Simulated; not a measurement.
## Bands by layer and vacuum level of trilayer T-HfS2

How far below the vacuum do the levels of trilayer T-HfS2 lie, and where along the normal do they sit?

Program: an electronic-structure code. Level of theory: DFT, PBE, plane-wave PAW, default files, scalar-relativistic, in the first sound run; inputs show where later runs differ. Results are calculated unless marked as measured.

### 1. Starting point

The cell holds 9 atoms: 6 S and 3 Hf. Cell: a = 3.640 Å, b = 3.640 Å, c = 29.970 Å, α = 90.0°, β = 90.0°, γ = 120.0°. It derives from HfS2. How the cell was made: sheets cut from a layered crystal; 3 sheets. Regions: L1, 1 atom (1 S); L2, 1 atom (1 Hf); L3, 1 atom (1 S); mid, 1 atom (1 Hf); rest, 5 atoms (4 S and 1 Hf). Vacuum lies along c.

### 2. Bands by layer

This is the main run. States are solved along the surface zone's path and weighed by where they lie along the normal, since photoemission sees the top layers.

Contents of input.yaml:

```yaml
crystal:
  lattice:
    - [3.6396641799, 0.0, 0.0]
    - [-1.81983209, 3.1520416411, 0.0]
    - [0.0, 0.0, 29.9699311543]
  atoms:
    - { symbol: S, position: [0.3333333333, 0.6666666667, 0.7405817318] }
    - { symbol: Hf, position: [0.0, 0.0, 0.6924012203] }
    - { symbol: S, position: [0.6666666667, 0.3333333333, 0.6443078578] }
    - { symbol: S, position: [0.3333333333, 0.6666666667, 0.5480551385] }
    - { symbol: Hf, position: [0.0, 0.0, 0.5] }
    - { symbol: S, position: [0.6666666667, 0.3333333333, 0.4519448615] }
    - { symbol: S, position: [0.3333333333, 0.6666666667, 0.3556921422] }
    - { symbol: Hf, position: [0.0, 0.0, 0.3075987797] }
    - { symbol: S, position: [0.6666666667, 0.3333333333, 0.2594182682] }
kpoints:
  mp_grid: { grid: [12, 12, 1] }
scf:
  occupations: { method: fermi_dirac, width: 0.02 }
  n_extra_bands: 12
hamiltonian:
  xc: pbe
  pseudopotentials: { kind: paw }
output:
  forces: true
  write_potential: true
  volumetric_format: []
  dos:
    projected: true
    de: 0.05
    e_range: [-30, 12]
    method: { smearing: { sigma: 0.12, scheme: gaussian } }
  eigenstates:
    kpoints:
      - [0.33333333, 0.33333333, 0.0]
      - [0.31666667, 0.31666667, 0.0]
      - [0.3, 0.3, 0.0]
      - [0.28333333, 0.28333333, 0.0]
      - [0.26666667, 0.26666667, 0.0]
      - [0.25, 0.25, 0.0]
      # [... 40 more points ...]
      - [0.36666667, 0.26666667, 0.0]
      - [0.35, 0.3, 0.0]
    e_range: [-8.0, 6.0]
    unfold:
      supercell_matrix: [[1, 0, 0], [0, 1, 0], [0, 0, 1]]
      layers:
        axis: 3
        edges: [0.125951, 0.331646, 0.427772, 0.572228, 0.668354, 0.874048]
```

Started as:

```bash
> dft run input.yaml --threads 8 --pin off --max-ram 20480MiB --backend cpu --events-out ev --progress --plain --runs-dir out
```

Numbers of over 12 decimals in the logs are rounded to 6 here.

What it wrote:

```text
scf.n_extra_bands = 12 over 57 filled bands (N_el = 114.0): the run solves 69 bands
Engine: dft, aarch64-unknown-linux-gnu
Pseudopotentials: kind: paw
Pseudopotential: S, paw, valence charge 6, recommended cutoff 420 eV (normal), S.paw
Pseudopotential: Hf, paw, valence charge 26, recommended cutoff 420 eV (normal), Hf.paw
Functional definition: PBE
  parameter kappa = 0.804
  parameter beta = 0.066725
  exchange = pbe_x(kappa = kappa, mu = beta*pi^2/3)
  correlation = pbe_c(beta = beta)
Crystal: 9 atoms, lattice volume = 343.826 Å³
Basis set: ecut = 420 eV, 6641 PW (Γ), exchange–correlation on 50×50×432 points (8 copies of the dense FFT grid, shifted against one another)
Bands: 69, of which v1, the nominal top of the filled ones, is band 57 counted from 1 (56 counted from 0)
Symmetry: 12 space group operations
Space group: P-3m1 (ITA 164), of the structure as read, at distance tolerance 7.0e-5 Å
k-points: 19 of 144
Non-local potential: S, projectors of the file, l = 0: 2, l = 1: 2, l = 2: 2
Non-local potential: Hf, projectors of the file, l = 0: 3, l = 1: 2, l = 2: 2, l = 3: 3
PAW form: soft (Blöchl's): semilocal exchange-correlation on the pseudo side does not see the compensation charge
PAW one-centre angular grid: S, 110 points (default); XC on 64 Gauss nodes
PAW one-centre angular grid: Hf, 590 points (default); XC on 64 Gauss nodes
Initial density: superposition of atomic densities (neutral atoms: chi_scale 0, normalization atom), corrected by the library's trained network
Initial wavefunctions: pseudopotential atomic-orbital guess
Functional: x = pbe(κ = 0.804, μ = 0.219515), c = pbe(β = 0.066725)
SCF iter   1: F=—  HF=-52590.516576 eV  |F-HF|=—  |Δ(HF+E_count)|=         —  Δρ=1.23e-3  dr2=8.29e-3  ethr=1.77e-3  ⟨swp⟩=7.3  Hψ=5187  notcnv=0  defer=2
preconditioner: auto → Resta (q_TF=auto, 2.270 Å⁻¹)  ε∞=3.6  [insulator: Δε(μ)=1.195 eV  Ē_g=11.713 eV  σ=0.020 eV  W_gap=1.00  n_scr=86 (ndim 8)  ℏωp=19.0 eV  f_vac=0.430  D(μ)=0.00/eV (n_scr^D=0)  ε∞_Penn≈3.6  vacuum switching on, ρ_ref=1.0e-2 e/Å³]
SCF iter   2: F=—  HF=-52590.514665 eV  |F-HF|=—  |Δ(HF+E_count)|=   1.91e-3  Δρ=6.68e-4  dr2=1.58e-3  ethr=7.27e-6  ⟨swp⟩=3.1  Hψ=3256  notcnv=0  defer=63
SCF iter   3: F=—  HF=-52590.515244 eV  |F-HF|=—  |Δ(HF+E_count)|=   5.79e-4  Δρ=3.42e-4  dr2=4.44e-4  ethr=1.38e-6  ⟨swp⟩=2.0  Hψ=1609  notcnv=0  defer=63
SCF iter   4: F=—  HF=-52590.515674 eV  |F-HF|=—  |Δ(HF+E_count)|=   4.30e-4  Δρ=6.94e-5  dr2=2.30e-5  ethr=3.90e-7  ⟨swp⟩=2.2  Hψ=1716  notcnv=0  defer=63
SCF iter   5: F=—  HF=-52590.515990 eV  |F-HF|=—  |Δ(HF+E_count)|=   3.16e-4  Δρ=2.88e-5  dr2=4.20e-6  ethr=2.02e-8  ⟨swp⟩=2.0  Hψ=2277  notcnv=0  defer=63
SCF iter   6: F=—  HF=-52590.515991 eV  |F-HF|=—  |Δ(HF+E_count)|=   1.42e-6  Δρ=1.13e-5  dr2=5.90e-7  ethr=3.69e-9  ⟨swp⟩=2.0  Hψ=2280  notcnv=0  defer=63
SCF iter   7: F=—  HF=-52590.515991 eV  |F-HF|=—  |Δ(HF+E_count)|=   1.45e-7  Δρ=4.83e-6  dr2=1.02e-7  ethr=8.77e-11  ⟨swp⟩=19.1  Hψ=12195  notcnv=0
SCF iter   8: F=-52590.515991 eV  HF=-52590.515991 eV  |F-HF|=7.17e-9  |Δ(HF+E_count)|=   1.65e-7  Δρ=1.49e-6  dr2=1.13e-8  ethr=8.77e-11  ⟨swp⟩=10.8  Hψ=9379  notcnv=0
SCF 1 converged in 8 iterations: F = -52590.515991 eV  dr2 = 1.13e-8
  greatest PAW one-centre occupation: 0.999 electrons in one spin orbital (limit 2), on the Hf atom at site 7 (counted from 0), in its partial waves of l = 0
NSCF: frozen V_eff on 48 k-points
SCF converged after 8 iterations
Free energy (F): -52590.515991 eV
Harris-Foulkes:  -52590.515991 eV  (|F-HF|=7.17e-9)
Internal energy: -52590.515991 eV  (E = F + TS)
E sigma→0 (E₀):  -52590.515991 eV
Fermi energy:    3.196997 eV
--- Per-component energies (eV) ---
  E_band       = -1352.787340
  E_kinetic    = 1902.268770
  E_local      = -125480.627625  (includes V_loc(G=0)·N_el)
  E_nonlocal   = -3560.695147
  E_hartree    = 61431.149285
  E_xc         = -1482.012071
  E_vxc        = -1321.983028  (∫ρ·V_xc dr)
  E_paw        = -24382.021802  (= ΣΔE_a)
  E_vpaw       = 4245.948082  (= ΣTr[D̂ρ^β])
  E_aug_tail   = 0.000005  (compensation charges beyond the density's cutoff)
  E_ewald      = 38981.422594
  E_smearing   = -0.000000  (= −TS)
  E_closure    = -0.000000  (closes the sum)
  Σ components = -52590.515991   (vs F -52590.515991, Δ=0.00e0)
--- Forces (eV/Å), atoms counted from 1 ---
  atom   1  S     -0.00000000     0.00000000     0.10044276
  atom   2  Hf     0.00000000    -0.00000000     0.07181958
  atom   3  S      0.00000000    -0.00000000     0.01845880
  atom   4  S     -0.00000000     0.00000000     0.00152663
  atom   5  Hf     0.00000000    -0.00000000     0.00000000
  atom   6  S      0.00000000    -0.00000000    -0.00152663
  atom   7  S      0.00000000     0.00000000    -0.01845880
  atom   8  Hf    -0.00000000     0.00000000    -0.07181958
  atom   9  S     -0.00000000    -0.00000000    -0.10044276
  max |Σ_I F_I| component: 1.39e-17 eV/Å
--- Band table (eV; the first three rows and the last of 19) ---
  k-point 0: bands = [... 53 lower, 2.5409, 2.5409, 2.5875, 2.5875, 4.6006, 4.6006, 4.6283, 4.6283, ... 8 higher]
  k-point 1: bands = [... 53 lower, 2.2555, 2.3432, 2.4004, 2.5705, 4.6233, 4.6574, 4.6775, 4.8487, ... 8 higher]
  k-point 2: bands = [... 53 lower, 1.9650, 2.0331, 2.1687, 2.5301, 4.4796, 4.5109, 4.5259, 5.3751, ... 8 higher]
  k-point 18: bands = [... 53 lower, 0.7879, 0.8624, 0.8624, 0.9986, 5.2543, 5.3472, 5.4168, 6.0485, ... 8 higher]
```

It took 10 s on 8 threads of Arm Neoverse V2, shared host; peak memory 1.6 GiB; 80 s of CPU time.

In the SCF lines HF is the Harris–Foulkes energy and dr2 the Hartree energy of the density residual, in eV; the loop may stop once dr2 is under the threshold and the program's other checks hold. Hψ counts applications of the Hamiltonian.

This step gave:

```yaml
free_energy: -52590.5160 eV
fermi_energy: 3.197 eV
symmetry_operations: 12
gap_on_the_k_mesh: 1.207 eV
zero_of_energy: valence-band maximum
share_of_occupied_states_in_no_projected_shell: 0.0047 of the occupied states in the window
ionisation_potential_upper_face: 6.370 eV
upper_vacuum_level_less_the_lowest_empty_level_kohn_sham_affinity: 5.164 eV
ionisation_potential_lower_face: 6.370 eV
```

A(k,E), total over k along the path and E. Zero: valence-band maximum.

Values in eV⁻¹, 12 rows by 16 columns, each cell a mean:
```
1.1 2.3 2.8 2.6 1.2 0.6 0.3 0.5 1.1 1.3 2.2 3.9 4.5 4.0 2.0 1.0
5.1 3.5 2.2 1.5 2.6 2.4 1.5 1.9 3.3 4.5 3.5 1.7 1.0 1.7 3.7 5.1
2.3 2.8 3.8 4.7 5.0 5.4 5.8 5.6 3.9 1.2 0.5 0.3 0.3 0.8 2.5 2.4
0.2 0.3 0.3 0.4 0.5 0.8 1.4 1.2 1.3 2.3 2.6 2.5 2.5 2.2 0.5 0.2
0.2 0.2 0.3 0.4 0.9 1.6 3.6 2.4 1.2 0.7 0.5 0.5 0.5 0.3 0.2 0.2
0.5 0.8 2.4 2.9 4.2 5.8 4.0 5.3 5.1 4.6 3.8 2.9 2.6 1.5 0.7 0.5
6.6 5.3 4.0 4.2 3.6 1.6 1.4 1.3 2.7 2.2 2.9 4.0 4.0 5.1 5.6 6.6
2.5 5.1 5.2 4.8 4.5 4.8 5.1 5.0 4.5 5.3 5.3 5.5 6.0 5.7 5.3 2.6
6.9 4.9 5.0 4.7 3.6 2.4 1.8 2.0 3.0 4.1 3.9 2.2 1.8 2.1 3.2 6.7
0.8 1.1 0.6 0.4 0.7 1.2 1.4 1.3 1.0 0.6 1.2 2.5 2.6 2.6 2.3 0.9
0.2 0.2 0.1 0.1 0.1 0.1 0.1 0.1 0.1 0.1 0.1 0.2 0.4 0.3 0.2 0.2
0.1 0.1 0.1 0.1 0.1 0.1 0.1 0.1 0.1 0.1 0.1 0.1 0.1 0.1 0.1 0.1
```
Columns: k along the path (Å⁻¹) from 0 to 2.72; rows upwards: E (eV) from -7.09 to 4.83.

A(k,E), top over k along the path and E. Zero: valence-band maximum.

Values in eV⁻¹, 12 rows by 16 columns, each cell a mean:
```
0.30 0.66 0.81 0.70 0.31 0.15 0.07 0.11 0.27 0.33 0.58 1.13 1.35 1.18 0.59 0.28
1.37 0.92 0.54 0.38 0.64 0.54 0.31 0.42 0.78 1.17 0.95 0.47 0.30 0.47 1.03 1.38
0.61 0.71 0.94 1.17 1.26 1.38 1.48 1.43 1.00 0.29 0.12 0.08 0.08 0.18 0.61 0.62
0.05 0.06 0.08 0.10 0.13 0.20 0.36 0.29 0.32 0.55 0.60 0.59 0.58 0.51 0.12 0.06
0.04 0.04 0.06 0.09 0.17 0.30 0.69 0.45 0.22 0.14 0.10 0.10 0.10 0.07 0.05 0.04
0.10 0.17 0.47 0.57 0.86 1.17 0.79 1.05 1.03 0.93 0.78 0.58 0.51 0.29 0.15 0.10
1.40 1.13 0.83 0.86 0.71 0.32 0.29 0.28 0.53 0.43 0.55 0.81 0.87 1.09 1.18 1.41
0.54 1.06 1.13 1.04 0.96 1.09 1.16 1.14 1.00 1.16 1.22 1.20 1.27 1.20 1.11 0.56
1.36 0.99 1.01 1.01 0.86 0.59 0.46 0.51 0.74 0.92 0.78 0.42 0.32 0.40 0.64 1.32
0.14 0.19 0.12 0.08 0.13 0.23 0.30 0.27 0.17 0.11 0.23 0.50 0.52 0.52 0.44 0.16
0.03 0.03 0.03 0.02 0.02 0.03 0.03 0.03 0.03 0.02 0.03 0.05 0.07 0.06 0.04 0.03
0.01 0.01 0.01 0.01 0.01 0.01 0.01 0.01 0.01 0.01 0.01 0.02 0.02 0.02 0.02 0.01
```
Columns: k along the path (Å⁻¹) from 0 to 2.72; rows upwards: E (eV) from -7.09 to 4.83.

A(k,E), middle over k along the path and E. Zero: valence-band maximum.

Ten even steps from '0' (0.02 eV⁻¹) to '9' (2.94 eV⁻¹), each cell a mean:
```
000111111100000111000111110000
234444431000000001246788876422
753211123310001234653111123567
344443211233333354100000000123
223445677764445410000000001332
000000111246764443210000023100
000000000000000001233333310000
000000000000000000000000000000
000000001123432110000000000000
000001222368787432211000000000
000133225551114555544444321000
344322343311111321234444544443
875566443100100133233333356678
124665555556665556666677777521
245333455554344544433333333442
974456532222222223443222223469
344432122211111222233100001343
000000000011111000001333343100
000000000000000000000001100000
000000000000000000000000000000
000000000000000000000000000000
000000000000000000000000000000
```
Columns: k along the path (Å⁻¹) from 0 to 2.72; rows upwards: E (eV) from -7.09 to 4.83.

Peaks of A(k,E) at the labelled points: for each region the eleven nearest the zero at most, each over 6 % of that point's highest, and the highest may be left out; weight and spread sum the levels within three half widths or 0.3 eV, so near peaks share levels. Peaks of the spectral function, the first 40 of 63 rows:

| point | weight on | E (eV) | A (1/eV) | weight near the peak | rms spread of levels (eV) |
| --- | --- | --- | --- | --- | --- |
| K | total | -3.57 | 12.31 | 9 | 0.162 |
| K | total | -1.83 | 12.13 | 9 | 0.147 |
| K | total | 2.77 | 5.858 | 3 | 0.067 |
| K | total | 3.61 | 9.249 | 6 | 0.108 |
| K | top | -3.43 | 2.475 | 1.694 | 0.142 |
| K | top | -1.83 | 2.872 | 1.888 | 0.126 |
| K | top | 2.77 | 1.633 | 0.802 | 0.057 |
| K | top | 3.61 | 2.707 | 1.608 | 0.095 |
| K | middle | -3.61 | 4.252 | 2.813 | 0.159 |
| K | middle | -2.01 | 3.138 | 2.525 | 0.179 |
| K | middle | -1.73 | 2.817 | 2.525 | 0.179 |
| K | middle | 2.71 | 1.752 | 0.974 | 0.081 |
| K | middle | 3.47 | 2.663 | 1.851 | 0.13 |
| K | middle | 3.69 | 2.429 | 1.851 | 0.13 |
| Γ | total | -4.55 | 2.533 | 2 | 0.211 |
| Γ | total | -4.15 | 2.715 | 2 | 0.211 |
| Γ | total | -3.65 | 2.705 | 1 | 0 |
| Γ | total | -2.67 | 12.67 | 6 | 0.021 |
| Γ | total | -1.47 | 2.633 | 1 | 0 |
| Γ | total | -0.77 | 2.991 | 1 | 0 |
| Γ | total | -0.05 | 13.78 | 7 | 0.048 |
| Γ | total | 2.03 | 12.88 | 6 | 0.017 |
| Γ | total | 2.83 | 5.772 | 3 | 0.073 |
| Γ | top | -4.55 | 0.419 | 0.474 | 0.193 |
| Γ | top | -4.13 | 0.819 | 0.474 | 0.193 |
| Γ | top | -3.67 | 0.625 | 0.226 | 0 |
| Γ | top | -2.67 | 2.922 | 1.367 | 0.013 |
| Γ | top | -1.47 | 0.519 | 0.19 | 0 |
| Γ | top | -0.77 | 0.788 | 0.296 | 0 |
| Γ | top | -0.05 | 2.534 | 1.243 | 0.041 |
| Γ | top | 2.05 | 3.455 | 1.613 | 0.014 |
| Γ | top | 2.83 | 1.283 | 0.626 | 0.064 |
| Γ | middle | -4.57 | 0.928 | 0.43 | 0.091 |
| Γ | middle | -3.65 | 0.924 | 0.369 | 0 |
| Γ | middle | -2.69 | 4.144 | 1.96 | 0.019 |
| Γ | middle | -1.47 | 0.791 | 0.308 | 0 |
| Γ | middle | -0.09 | 4.386 | 2.291 | 0.055 |
| Γ | middle | 2.03 | 4.238 | 1.984 | 0.02 |
| Γ | middle | 2.89 | 1.623 | 0.893 | 0.087 |
| M | total | -4.79 | 5.977 | 3 | 0.046 |

The DOS has structure finer than the step of the table below, so its rows give means over 1 eV, whole bins alone (the curve runs from -14.8 to 4.63 eV). Peaks (eV: height): total -11.9: 158; Hf 4f -11.9: 153; S 3p -3.5: 8.65, -2.5: 12.3, -1.3: 8.83, 3.5: 1.52; S 3s -12.1: 7.07, -11.3: 12.8; Hf 5d -11.4: 1.91, -2.5: 5.64, 2.2: 5.37, 4.0: 11.9.

* holds the states left over by the projection beside any projected weight of its own. The DOS by E, zero at the valence-band maximum; means over each step; values in states/eV/cell:

| E (eV) | total | Hf 4f | S 3p | S 3s | Hf 5d | Hf 6s | Hf 6p* |
| --- | --- | --- | --- | --- | --- | --- | --- |
| -14 | 0 | 0 | 0 | 0 | 0 | 0 | 0 |
| -13 | 0.886 | 0.0237 | 0.0160 | 0.550 | 0.00571 | 0.286 | 0.00316 |
| -12 | 46.6 | 40.6 | 0.118 | 4.60 | 0.735 | 0.519 | 0.0455 |
| -11 | 6.50 | 1.34 | 0.0471 | 4.41 | 0.564 | 0.0738 | 0.0570 |
| -10 | 0 | 0 | 0 | 0 | 0 | 0 | 0 |
| -9 | 0 | 0 | 0 | 0 | 0 | 0 | 0 |
| -8 | 0 | 0 | 0 | 0 | 0 | 0 | 0 |
| -7 | 0 | 0 | 0 | 0 | 0 | 0 | 0 |
| -6 | 0 | 0 | 0 | 0 | 0 | 0 | 0 |
| -5 | 0.993 | 2.1e-4 | 0.598 | 0.0191 | 0.233 | 0.132 | 0.0107 |
| -4 | 6.03 | 0.00296 | 4.02 | 0.230 | 1.23 | 0.476 | 0.0787 |
| -3 | 9.10 | 0.00369 | 6.35 | 0.174 | 2.24 | 0.174 | 0.157 |
| -2 | 10.6 | 0.00723 | 7.78 | 0.261 | 2.27 | 0.0746 | 0.185 |
| -1 | 7.78 | 0.0127 | 6.86 | 0.101 | 0.636 | 0.0286 | 0.147 |
| 0 | 1.51 | 0.00322 | 1.41 | 0.00864 | 0.0638 | 0.00155 | 0.0201 |
| 1 | 0.782 | 0 | 0.155 | 0.0185 | 0.553 | 0.0258 | 0.0295 |
| 2 | 5.06 | 0.00122 | 0.902 | 0.0584 | 3.81 | 0.0917 | 0.200 |
| 3 | 4.61 | 0.00171 | 1.01 | 0.0183 | 3.34 | 0.0404 | 0.196 |
| 4 | 7.54 | 0.00130 | 0.894 | 0.0241 | 6.11 | 0.302 | 0.211 |

Sums over each group's atoms; a table of it gives point samples, which can step over narrow peaks. DOS of the group against E, zero at the valence-band maximum; 7 of 15 lines; values in states/eV:

| E (eV) | other layers: S 3p | layer 2: Hf 4f | other layers: Hf 4f | middle: Hf 4f | other layers: S 3s | layer 3: S 3p | layer 1: S 3p |
| --- | --- | --- | --- | --- | --- | --- | --- |
| -14 | 0 | 0 | 0 | 0 | 0 | 0 | 0 |
| -13 | 0.00501 | 9.3e-4 | 9.3e-4 | 0.00156 | 0.233 | 9.2e-4 | 0.00130 |
| -12 | 0.108 | 28.8 | 28.8 | 28.5 | 3.70 | 0.0277 | 0.0253 |
| -11 | 0.0183 | 0.218 | 0.218 | 0.198 | 1.68 | 0.00491 | 0.00461 |
| -10 | 0 | 0 | 0 | 0 | 0 | 0 | 0 |
| -9 | 0 | 0 | 0 | 0 | 0 | 0 | 0 |
| -8 | 0 | 0 | 0 | 0 | 0 | 0 | 0 |
| -7 | 0 | 0 | 0 | 0 | 0 | 0 | 0 |
| -6 | 0 | 0 | 0 | 0 | 0 | 0 | 0 |
| -5 | 0.120 | 0 | 0 | 0 | 0.00243 | 0.0217 | 0.0181 |
| -4 | 2.65 | 0.00112 | 0.00112 | 0.00130 | 0.167 | 0.773 | 0.513 |
| -3 | 3.53 | 0.00102 | 0.00102 | 0.00120 | 0.0998 | 0.675 | 1.09 |
| -2 | 5.02 | 0.00251 | 0.00251 | 0.00236 | 0.226 | 1.28 | 1.30 |
| -1 | 4.68 | 0.00437 | 0.00437 | 0.00421 | 0.0655 | 1.19 | 1.20 |
| 0 | 0.869 | 8.2e-4 | 8.2e-4 | 0.00128 | 0.00374 | 0.162 | 0.168 |
| 1 | 0.0208 | 0 | 0 | 0 | 0.00260 | 0.00398 | 0.00507 |
| 2 | 0.619 | 4.3e-4 | 4.3e-4 | 4.5e-4 | 0.0419 | 0.151 | 0.158 |
| 3 | 0.613 | 5.0e-4 | 5.0e-4 | 4.7e-4 | 0.0170 | 0.156 | 0.165 |
| 4 | 0.778 | 5.3e-4 | 5.3e-4 | 5.6e-4 | 0.0260 | 0.178 | 0.201 |

This run's widths, added to any smearing of the DOS itself: Gaussian 0.2 eV, Lorentzian 0.05 eV plus 0.05 an eV of depth. The intensity by binding energy, zero at the valence-band maximum; values in % of the maximum within 13 eV:

| binding energy (eV) | 21.2 eV | 150 eV | 1486.7 eV | 5414.7 eV |
| --- | --- | --- | --- | --- |
| -1.0 | 0.539 | 0.102 | 0.0887 | 0.121 |
| -0.5 | 0.869 | 0.129 | 0.104 | 0.150 |
| 0.0 | 6.16 | 0.576 | 0.265 | 0.458 |
| 0.5 | 22.0 | 1.73 | 0.704 | 1.48 |
| 1.0 | 36.5 | 2.57 | 1.10 | 2.57 |
| 1.5 | 38.6 | 2.48 | 1.17 | 2.95 |
| 2.0 | 60.3 | 2.85 | 1.69 | 5.09 |
| 2.5 | 96.1 | 3.37 | 2.46 | 8.06 |
| 3.0 | 50.0 | 2.18 | 1.41 | 4.32 |
| 3.5 | 50.5 | 2.39 | 1.50 | 4.58 |
| 4.0 | 32.8 | 1.56 | 1.09 | 3.38 |
| 4.5 | 20.4 | 1.00 | 0.770 | 2.24 |
| 5.0 | 5.42 | 0.463 | 0.404 | 0.802 |
| 5.5 | 1.57 | 0.366 | 0.345 | 0.468 |
| 6.0 | 0.865 | 0.392 | 0.381 | 0.459 |
| 6.5 | 0.572 | 0.450 | 0.443 | 0.506 |
| 7.0 | 0.413 | 0.536 | 0.532 | 0.590 |
| 7.5 | 0.315 | 0.658 | 0.655 | 0.717 |
| 8.0 | 0.249 | 0.833 | 0.832 | 0.902 |
| 8.5 | 0.203 | 1.09 | 1.09 | 1.18 |
| 9.0 | 0.168 | 1.50 | 1.51 | 1.63 |
| 9.5 | 0.142 | 2.21 | 2.21 | 2.40 |
| 10.0 | 0.122 | 3.55 | 3.57 | 3.92 |
| 10.5 | - | 6.71 | 6.75 | 7.64 |
| 11.0 | - | 16.9 | 17.1 | 20.6 |
| 11.5 | - | 54.1 | 54.4 | 58.7 |
| 12.0 | - | 92.3 | 92.3 | 92.3 |
| 12.5 | - | 28.2 | 28.3 | 29.6 |
| 13.0 | - | 9.63 | 9.65 | 10.4 |
| 13.5 | - | 4.64 | 4.65 | 4.93 |
| 14.0 | - | 2.72 | 2.72 | 2.86 |
| 14.5 | - | 1.78 | 1.79 | 1.87 |

Maxima picked by a test of local sharpness, so broad peaks and shoulders can be missing; peaks within 0.45 eV of a curve's cut are left out. Valence peaks, by row:

| photon energy (eV) | binding energy (eV) | height (% of the maximum within 13 eV) | main shell | its share (%) |
| --- | --- | --- | --- | --- |
| 21.2 | 3.391 | 53.11 | Hf 5d | 58.08 |
| 21.2 | 2.441 | 100 | Hf 5d | 67.08 |
| 21.2 | 1.241 | 42.42 | S 3p | 64.45 |
| 150 | 11.89 | 100 | Hf 4f | 98.67 |
| 1487 | 11.89 | 100 | Hf 4f | 98.35 |
| 5415 | 11.89 | 100 | Hf 4f | 92.2 |
| 5415 | 2.441 | 8.363 | Hf 5d | 75.39 |

From the valence-band maximum. Planar mean, electrostatic potential against z:

| z (Å) | planar mean, electrostatic potential (eV) |
| --- | --- |
| 0 | 6.37 |
| 1 | 6.37 |
| 2 | 6.37 |
| 3 | 6.37 |
| 4 | 6.37 |
| 5 | 6.36 |
| 6 | 6.22 |
| 7 | 2.74 |
| 8 | -5.57 |
| 9 | -9.42 |
| 10 | -6.11 |
| 11 | -2.83 |
| 12 | 5.44 |
| 13 | -0.428 |
| 14 | -5.94 |
| 15 | -9.83 |
| 16 | -5.92 |
| 17 | 9.4e-4 |
| 18 | 5.41 |
| 19 | -3.13 |
| 20 | -6.21 |
| 21 | -9.28 |
| 22 | -5.49 |
| 23 | 3.10 |
| 24 | 6.24 |
| 25 | 6.36 |
| 26 | 6.37 |
| 27 | 6.37 |
| 28 | 6.37 |
| 29 | 6.37 |

[end of part 1 of 2]

[Logs are printed without paths, hosts, clocks, repeated set-up lines and the standing remarks that a program may print on its own settings, such as how far it seeks lower states.]

[Hosts, paths, dates, database ids (printed as entryN), source tags and the programs' standing remarks are cut or masked in the printed files.]

[Maps of the electrostatic potential energy from the program leave out the sawtooth potential of an applied field or a dipole correction, so their vacuum need not be flat; work functions include it.]
